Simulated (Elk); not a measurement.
# Collinear magnetic orders of GdCl3 with Elk

Wanted: the moments of GdCl3 and the energy of each order that was tried.

Calculated with Elk 11.2.3 (patched build); PBE with U = 6.00 eV on Gd f; all-electron APW+lo, Dirac cores, scalar-relativistic bands.

### Step 1. Starting point

Symmetry: P6_3/m, No. 176, hexagonal system. The conventional cell has a = 7.363 Å, b = 7.363 Å, c = 4.105 Å, α = 90.00°, β = 90.00°, γ = 120.00°. Nearest to Gd lie 9 Cl at 2.82 to 2.91 Å. Cl has 3 Gd at 2.82 to 2.91 Å nearest. Farther neighbours and most contacts between anions are not listed.

### Step 2. Run 1 (ferro ++)

Parallel moments need no larger cell; this start tests for a ferromagnetic state only. A Hubbard term is added for the open shell, at a value in common use.

The last three numbers of an atom's line are a seed field in its sphere. It points against the wanted moment and shrinks by the factor reducebf each loop.

File elk.in:

```
tasks
  0
  33
  73

xctype
  20

rgkmax
  7.0

nempty
  8

swidth
  0.001837

reducebf
  0.6

epsengy
  1e-05

maxscl
  100

lmaxi
  3

lmaxo
  10

lmaxapw
  10

spinpol
  .true.

sppath
  './'

avec
  13.91405345562 0.00000000000 0.00000000000
  -6.95702672781 12.04992376225 0.00000000000
  0.00000000000 0.00000000000 7.75732574159

atoms
  2
  'Gd.in'
  2
  0.3333333333 0.6666666667 0.2500000000   0.000000 0.000000 -0.500000
  0.6666666667 0.3333333333 0.7500000000   0.000000 0.000000 -0.500000
  'Cl.in'
  6
  0.3900000000 0.3027000000 0.2500000000   0.000000 0.000000 0.000000
  0.0873000000 0.3900000000 0.7500000000   0.000000 0.000000 0.000000
  0.6973000000 0.0873000000 0.2500000000   0.000000 0.000000 0.000000
  0.6100000000 0.6973000000 0.7500000000   0.000000 0.000000 0.000000
  0.9127000000 0.6100000000 0.2500000000   0.000000 0.000000 0.000000
  0.3027000000 0.9127000000 0.7500000000   0.000000 0.000000 0.000000

ngridk
  6 6 6

dft+u
  1 1
  1 3 0.220496 0.000000

plot3d
  0 0 0
  1 0 0
  0 1 0
  0 0 1
  37 37 21
```

Started as:

```sh
$ OMP_NUM_THREADS=16 elk
```

Numbers of over 12 decimals in the logs are rounded to 6 here.

Log:

```text
Warning(init1): few empty states an atom for a second variation :    8.000000000
 they are its basis, with spin, DFT+U, afieldc (12 by default), in Hartree-Fock and RDMFT; 30 and more for pressures

--- INFO.OUT ---
┌─────────────────────────┐
│ Elk code version 11.2.3 │
└─────────────────────────┘

All units are atomic (Hartree, Bohr, etc.)

┌─────────────────────────────────────────────────┐
│ Ground-state run starting from atomic densities │
└─────────────────────────────────────────────────┘

Lattice vectors :
   13.91405346       0.000000000       0.000000000
  -6.957026728       12.04992376       0.000000000
   0.000000000       0.000000000       7.757325742

Reciprocal lattice vectors :
  0.4515711634      0.2607147328      -0.000000000
   0.000000000      0.5214294655       0.000000000
   0.000000000      -0.000000000      0.8099679602

Unit cell volume      :    1300.618704
Brillouin zone volume :   0.1907170892

Muffin-tin inner radius fraction :   0.1000000000E-01

Nuclei treated as point charges

Species : 1 (Gd)
 parameters loaded from : Gd.in
 name : gadolinium
 nuclear charge    :   -64.00000000
 electronic charge :    64.00000000
 atomic mass :    286649.2145
 muffin-tin radius :    2.800000000
 number of radial points in muffin-tin :   1393
 inner part over the whole radius :   0.9992705866E-02
 number on inner part of muffin-tin    :    998
 approximate nuclear radius :   0.9600684756E-04
 number of mesh points to nuclear radius :    511
 atomic positions (lattice), magnetic fields (Cartesian) :
  1 :   0.33333333  0.16666667  0.25000000    0.00000000  0.00000000 -0.50000000
  2 :  -0.33333333 -0.16666667 -0.25000000    0.00000000  0.00000000 -0.50000000

Species : 2 (Cl)
 parameters loaded from : Cl.in
 name : chlorine
 nuclear charge    :   -17.00000000
 electronic charge :    17.00000000
 atomic mass :    64626.86550
 muffin-tin radius :    2.200000000
 number of radial points in muffin-tin :    793
 inner part over the whole radius :   0.9992010025E-02
 number on inner part of muffin-tin    :    555
 approximate nuclear radius :   0.6305718926E-04
 number of mesh points to nuclear radius :    253
 atomic positions (lattice), magnetic fields (Cartesian) :
  1 :   0.39000000 -0.19730000  0.25000000    0.00000000  0.00000000  0.00000000
  2 :   0.08730000 -0.11000000 -0.25000000    0.00000000  0.00000000  0.00000000
  3 :  -0.30270000 -0.41270000  0.25000000    0.00000000  0.00000000  0.00000000
  4 :  -0.39000000  0.19730000 -0.25000000    0.00000000  0.00000000  0.00000000
  5 :  -0.08730000  0.11000000  0.25000000    0.00000000  0.00000000  0.00000000
  6 :   0.30270000  0.41270000 -0.25000000    0.00000000  0.00000000  0.00000000

Total number of atoms per unit cell :    8
Total muffin-tin volume :    451.5180738
 ratio of muffin-tin to unit cell volume :   0.3471563744

Spin treatment :
 spin-polarised
 global magnetic field (Cartesian) :    0.000000000       0.000000000       0.000000000
 collinear magnetisation in z-direction

Number of Bravais lattice symmetries :   24
Number of crystal symmetries         :   12
Crystal has inversion symmetry
Real symmetric eigensolver will be used

k-point grid :      6     6     6
k-point offset :    0.000000000       0.000000000       0.000000000
k-point set is reduced with full crystal symmetry group
Total number of k-points :       32

Muffin-tin radius times maximum |G+k| :    7.000000000
 using average radius
Maximum |G+k| for APW functions       :    2.978723404
Maximum (1/2)|G+k|²                   :    4.436396560
Maximum |G| for potential and density :    12.00000000
Constant for pseudocharge density :    8
 order of it for each species :   15  15
 order of it for pair densities of each species (exact exchange by exxq0 0: 19) :   14   8
Radial integration step length :    1

G-vector grid sizes :     54    54    30
Number of G-vectors :    37973

Maximum angular momentum used for
 APW functions            :   10
 outer part of muffin-tin :   10
 inner part of muffin-tin :    3

Total nuclear charge    :   -230.0000000
Total core charge       :    152.0000000
Total valence charge    :    78.00000000
Total excess charge     :    0.000000000
Total electronic charge :    230.0000000

Effective Wigner radius, rₛ :    1.105209264

Number of empty states         :     64
Total number of valence states :    208
Total number of core states    :    152

Third-order local-orbitals added for an l without core states : T
Total number of local-orbitals :     98

Exchange-correlation functional :     20     0     0
 Perdew-Burke-Ernzerhof, Phys. Rev. Lett. 77, 3865 (1996)
 gradient requirement :    1
 generalised gradient approximation (GGA)

DFT+U calculation
 fully localised limit (FLL)
 see Phys. Rev. B 52, R5467 (1995)
 species : 1 (Gd), l = 3, U =   0.22049600, J =   0.00000000

Smearing type :    3
 Fermi-Dirac
Smearing width :   0.1837000000E-02
Effective electronic temperature (K) :    580.0787206

Mixing type :    3
 Broyden mixing, J. Phys. A: Math. Gen. 17, L317 (1984)

Kohn-Sham potential initialised from atomic data

┌──────────────────────────────┐
│ Self-consistent loop started │
└──────────────────────────────┘

┌─────────────────┐
│ Loop number : 1 │
└─────────────────┘

Energies :
 Fermi                       :    -0.20399454793400E-01
 sum of occupied eigenvalues :     -15498.058771980
 electron kinetic            :      27384.219060447
 core electron kinetic       :      26848.529181004
 Coulomb                     :     -52046.677900283
 Coulomb potential           :     -41990.464502318
 nuclear-nuclear             :     -1956.4565175052
 electron-nuclear            :     -58226.133630931
 Hartree                     :      8135.9122481534
 Madelung                    :     -31051.445649124
 xc potential                :     -890.66330325964
 xc effective B-field        :     -1.342041
 external B-field            :      0.000000
 exchange                    :     -658.78047281862
 correlation                 :     -11.318707115152
 DFT+U                       :      1.535286
 electron entropic           :    -0.44334234005327E-11
 total energy                :     -25331.022733695
 (external B-field energy excluded from total)

Density of states at Fermi energy :   0.5401413935E-07
 (states/Hartree/unit cell)

Estimated indirect band gap :   0.9333690498E-01
 from k-point 4 to k-point 25
Estimated direct band gap   :   0.9598946537E-01
 at k-point 4

Charges :
 core                        :    152.0000000
 valence                     :    78.00000000
 interstitial                :    12.02848705
 muffin-tins (core leakage)
  species : 1 (Gd)
[...]
correlation                 :     -11.316644268722
 DFT+U                       :      1.538787
 electron entropic           :    -0.43954514739465E-11
 total energy                :     -25315.794806895
 (external B-field energy excluded from total)

Density of states at Fermi energy :   0.5374363312E-07
 (states/Hartree/unit cell)

Estimated indirect band gap :   0.1680117645
 from k-point 4 to k-point 1
Estimated direct band gap   :   0.1696761826
 at k-point 1

Charges :
 core                        :    152.0000000
 valence                     :    78.00000000
 interstitial                :    12.03223803
 muffin-tins (core leakage)
  species : 1 (Gd)
   atom 1                    :    61.65589601     (  0.9772162322E-05)
   atom 2                    :    61.65589601     (  0.9772162322E-05)
  species : 2 (Cl)
   atom 1                    :    15.77599499     (  0.1492721830E-04)
   atom 2                    :    15.77599499     (  0.1492721830E-04)
   atom 3                    :    15.77599499     (  0.1492721830E-04)
   atom 4                    :    15.77599499     (  0.1492721830E-04)
   atom 5                    :    15.77599499     (  0.1492721830E-04)
   atom 6                    :    15.77599499     (  0.1492721830E-04)
 total in muffin-tins        :    217.9677620
 total calculated charge     :    229.9998798
 total charge                :    230.0000000
 error                       :   0.1202290875E-03

Moments :
 interstitial                :   0.9843181505E-01
 muffin-tins
  species : 1 (Gd)
   atom 1                    :    7.011338142
   atom 2                    :    7.011338142
  species : 2 (Cl)
   atom 1                    :  -0.2018466803E-01
   atom 2                    :  -0.2018466803E-01
   atom 3                    :  -0.2018466803E-01
   atom 4                    :  -0.2018466803E-01
   atom 5                    :  -0.2018466803E-01
   atom 6                    :  -0.2018466803E-01
 total in muffin-tins        :    13.90156828
 total moment                :    14.00000009

RMS change in Kohn-Sham potential (target) :    2.084590692     (  0.1000000000E-05)
Absolute change in total energy (target)   :    15.22792680     (  0.1000000000E-04)

[... loops 3 to 21 left out ...]

┌──────────────────┐
│ Loop number : 22 │
└──────────────────┘

Energies :
 Fermi                       :     0.116447
 sum of occupied eigenvalues :     -15474.482515241
 electron kinetic            :      27384.651223067
 core electron kinetic       :      26847.814511961
 Coulomb                     :     -52046.865330165
 Coulomb potential           :     -41985.615155121
 nuclear-nuclear             :     -1956.4565175052
 electron-nuclear            :     -58230.948108153
 Hartree                     :      8140.5392954926
 Madelung                    :     -31054.057752605
 xc potential                :     -872.14983614018
 xc effective B-field        :     -1.368747
 external B-field            :      0.000000
 exchange                    :     -658.74962983590
 correlation                 :     -11.320094627547
 DFT+U                       :      1.541990
 electron entropic           :    -0.43937001911995E-11
 total energy                :     -25330.741841669
 (external B-field energy excluded from total)

Density of states at Fermi energy :   0.5371476307E-07
 (states/Hartree/unit cell)

Estimated indirect band gap :   0.1486143855
 from k-point 4 to k-point 1
Estimated direct band gap   :   0.1497361051
 at k-point 1

Charges :
 core                        :    152.0000000
 valence                     :    78.00000000
 interstitial                :    12.11848745
 muffin-tins (core leakage)
  species : 1 (Gd)
   atom 1                    :    61.82527922     (  0.9521325509E-05)
   atom 2                    :    61.82527922     (  0.9521325509E-05)
  species : 2 (Cl)
   atom 1                    :    15.70515902     (  0.1517689685E-04)
   atom 2                    :    15.70515902     (  0.1517689685E-04)
   atom 3                    :    15.70515902     (  0.1517689685E-04)
   atom 4                    :    15.70515902     (  0.1517689685E-04)
   atom 5                    :    15.70515902     (  0.1517689685E-04)
   atom 6                    :    15.70515902     (  0.1517689685E-04)
 total in muffin-tins        :    217.8815125
 total calculated charge     :    229.9998785
 total charge                :    230.0000000
 error                       :   0.1215234628E-03

Moments :
 interstitial                :   0.9602490097E-01
 muffin-tins
  species : 1 (Gd)
   atom 1                    :    7.033907806
   atom 2                    :    7.033907806
  species : 2 (Cl)
   atom 1                    :  -0.2730673338E-01
   atom 2                    :  -0.2730673338E-01
   atom 3                    :  -0.2730673338E-01
   atom 4                    :  -0.2730673338E-01
   atom 5                    :  -0.2730673338E-01
   atom 6                    :  -0.2730673338E-01
 total in muffin-tins        :    13.90397521
 total moment                :    14.00000011

RMS change in Kohn-Sham potential (target) :   0.1934635440E-07 (  0.1000000000E-05)
Absolute change in total energy (target)   :   0.2237393346E-05 (  0.1000000000E-04)

Convergence targets achieved

┌──────────────────┐
│ Loop number : 23 │
└──────────────────┘

Energies :
 Fermi                       :     0.116447
 sum of occupied eigenvalues :     -15474.482514119
 electron kinetic            :      27384.651224940
 core electron kinetic       :      26847.814512773
 Coulomb                     :     -52046.865330097
 Coulomb potential           :     -41985.615155150
 nuclear-nuclear             :     -1956.4565175052
 electron-nuclear            :     -58230.948107997
 Hartree                     :      8140.5392954053
 Madelung                    :     -31054.057752521
 xc potential                :     -872.14983694624
 xc effective B-field        :     -1.368747
 external B-field            :      0.000000
 exchange                    :     -658.74962982175
 correlation                 :     -11.320094627932
 DFT+U                       :      1.541990
 electron entropic           :    -0.43937359785070E-11
 total energy                :     -25330.741839714
 (external B-field energy excluded from total)

Density of states at Fermi energy :   0.5371520713E-07
 (states/Hartree/unit cell)

Estimated indirect band gap :   0.1486144157
 from k-point 4 to k-point 1
Estimated direct band gap   :   0.1497361361
 at k-point 1

Charges :
 core                        :    152.0000000
 valence                     :    78.00000000
 interstitial                :    12.11848746
 muffin-tins (core leakage)
  species : 1 (Gd)
   atom 1                    :    61.82527922     (  0.9521326817E-05)
   atom 2                    :    61.82527922     (  0.9521326817E-05)
  species : 2 (Cl)
   atom 1                    :    15.70515902     (  0.1517689574E-04)
   atom 2                    :    15.70515902     (  0.1517689574E-04)
   atom 3                    :    15.70515902     (  0.1517689574E-04)
   atom 4                    :    15.70515902     (  0.1517689574E-04)
   atom 5                    :    15.70515902     (  0.1517689574E-04)
   atom 6                    :    15.70515902     (  0.1517689574E-04)
 total in muffin-tins        :    217.8815125
 total calculated charge     :    229.9998785
 total charge                :    230.0000000
 error                       :   0.1215234591E-03

Moments :
 interstitial                :   0.9602527361E-01
 muffin-tins
  species : 1 (Gd)
   atom 1                    :    7.033907803
   atom 2                    :    7.033907803
  species : 2 (Cl)
   atom 1                    :  -0.2730679427E-01
   atom 2                    :  -0.2730679427E-01
   atom 3                    :  -0.2730679427E-01
   atom 4                    :  -0.2730679427E-01
   atom 5                    :  -0.2730679427E-01
   atom 6                    :  -0.2730679427E-01
 total in muffin-tins        :    13.90397484
 total moment                :    14.00000011

┌──────────────────────────────┐
│ Self-consistent loop stopped │
└──────────────────────────────┘

Wrote STATE.OUT
```

Elapsed: 7.5 min, on 16 threads of Arm Neoverse V2, shared host; peak memory 3.5 GiB; 1.7 h of CPU time.

Spin moment in the muffin-tin sphere by atom:

```tsv
atom	spin moment in the muffin-tin sphere (μB)
Gd1	7.03
Gd2	7.03
Cl3	-0.03
Cl4	-0.03
Cl5	-0.03
Cl6	-0.03
Cl7	-0.03
Cl8	-0.03
```

Read from the output:

```yaml
density_of_states_at_the_fermi_level: 1.97e-9 states/eV/cell
moment_between_the_spheres: 0.09602 μB
magnetization: 14 μB
final_state: ferromagnetic
```

After 23 cycles the largest moment stands at 7.03 μB.

(Part 1 of 2 ends here.)

[Logs and program files are shortened in this print: banners, set-up blocks, solver, clock and traceback lines can be left out without a mark of their own.]

[Logs are printed without paths, hosts, clocks, repeated set-up lines and the standing remarks that a program may print on its own settings, such as how far it seeks lower states.]

[Hosts, paths, dates, database ids (printed as entryN), source tags and the programs' standing remarks are cut or masked in the printed files.]

[Where a cell is said to come from a database of computed structures, the database is the Materials Project.]
